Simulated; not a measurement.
## A computed optical spectrum

Method: r2SCAN, independent particles, without spin-orbit coupling, line width 0.1 eV (Gaussian); metals get a typed carrier damping. The response is along the first axis of the cell.

(E (eV), absorbance (%)): (0.00, 0.00), (0.25, 0.00), (0.50, 0.00), (0.75, 0.00), (1.00, 0.00), (1.25, 0.00), (1.50, 0.00), (1.75, 0.00), (2.00, 0.19), (2.25, 0.37), (2.50, 0.61), (2.75, 3.50), (3.00, 4.04), (3.25, 4.04), (3.50, 4.13), (3.75, 4.20), (4.00, 3.65), (4.25, 3.47), (4.50, 3.68), (4.75, 4.48), (5.00, 4.07), (5.25, 4.20), (5.50, 4.70), (5.75, 5.70), (6.00, 8.41), (6.25, 12.24), (6.50, 9.07), (6.75, 8.59), (7.00, 10.02), (7.25, 10.70), (7.50, 17.70), (7.75, 9.80), (8.00, 6.19), (8.25, 4.32), (8.50, 3.30), (8.75, 2.86), (9.00, 4.65), (9.25, 2.60), (9.50, 2.82), (9.75, 4.26), (10.00, 2.10)

Task: All candidates were run at this level. Which one is shown?
A. PbO sheet (P4/nmm)
B. Sn2SeO sheet (Pm)
C. PbO2 sheet (P-3m1)
D. CdH2SO sheet (P3m1)

Result: C. PbO2 sheet (P-3m1): least direct gap 1.85 eV, static polarisability 1.94 Å, strongest peak along the first axis at 7.52 eV. The others: PbO sheet (P4/nmm), least direct gap 2.97 eV, static polarisability 1.86 Å, strongest peak along the first axis at 4.92 eV; Sn2SeO sheet (Pm), least direct gap 1.83 eV, static polarisability 3.65 Å, strongest peak along the first axis at 3.59 eV; CdH2SO sheet (P3m1), least direct gap 2.03 eV, static polarisability 1.28 Å, strongest peak along the first axis at 6.64 eV.

Cells made by substitution are models, which may or may not match a known phase.

Wall times in the study that this comes from, which may hold more runs than are used here, on shared hosts:

| run | level | formula | atoms | k-mesh | cutoff | dense mesh | hardware | wall time |
| --- | --- | --- | --- | --- | --- | --- | --- | --- |
| cell relaxation | PBE | PbO2 | 3 | 9×9×1 | 420 eV | – | 4 threads of Intel Xeon Platinum 8488C (Sapphire Rapids) | 8.5 s |
| SCF and bands | PBE | PbO2 | 3 | 9×9×1 | 420 eV | – | 4 threads of Intel Xeon Platinum 8488C (Sapphire Rapids) | 1.6 s |
| SCF and optical response | r2SCAN | PbO2 | 3 | 9×9×1 | 500 eV | 18×18×1 | 4 threads of Intel Xeon Platinum 8488C (Sapphire Rapids) | 20 s |
| cell relaxation | PBE | PbO | 4 | 7×7×1 | 420 eV | – | 4 threads of Intel Xeon 6975P-C (Granite Rapids) | 13 s |
| SCF and bands | PBE | PbO | 4 | 7×7×1 | 420 eV | – | 4 threads of Intel Xeon 6975P-C (Granite Rapids) | 2.2 s |
| SCF and optical response | r2SCAN | PbO | 4 | 7×7×1 | 500 eV | 12×12×1 | 4 threads of Intel Xeon 6975P-C (Granite Rapids) | 30 s |
| cell relaxation | PBE | Sn2SeO | 4 | 6×7×1 | 420 eV | – | 4 threads of AMD EPYC 9R45 (Zen 5) | 34 s |
| SCF and bands | PBE | Sn2SeO | 4 | 6×7×1 | 420 eV | – | 4 threads of AMD EPYC 9R45 (Zen 5) | 5.8 s |
| SCF and optical response | r2SCAN | Sn2SeO | 4 | 6×7×1 | 500 eV | 10×12×1 | 4 threads of AMD EPYC 9R45 (Zen 5) | 2.5 min |
| cell relaxation | PBE | CdH2SO | 5 | 8×8×1 | 420 eV | – | 4 threads of Intel Xeon Platinum 8488C (Sapphire Rapids) | 14 s |
| SCF and bands | PBE | CdH2SO | 5 | 8×8×1 | 420 eV | – | 4 threads of Intel Xeon Platinum 8488C (Sapphire Rapids) | 8.4 s |
| SCF and optical response | r2SCAN | CdH2SO | 5 | 8×8×1 | 500 eV | 12×12×1 | 4 threads of Intel Xeon Platinum 8488C (Sapphire Rapids) | 77 s |
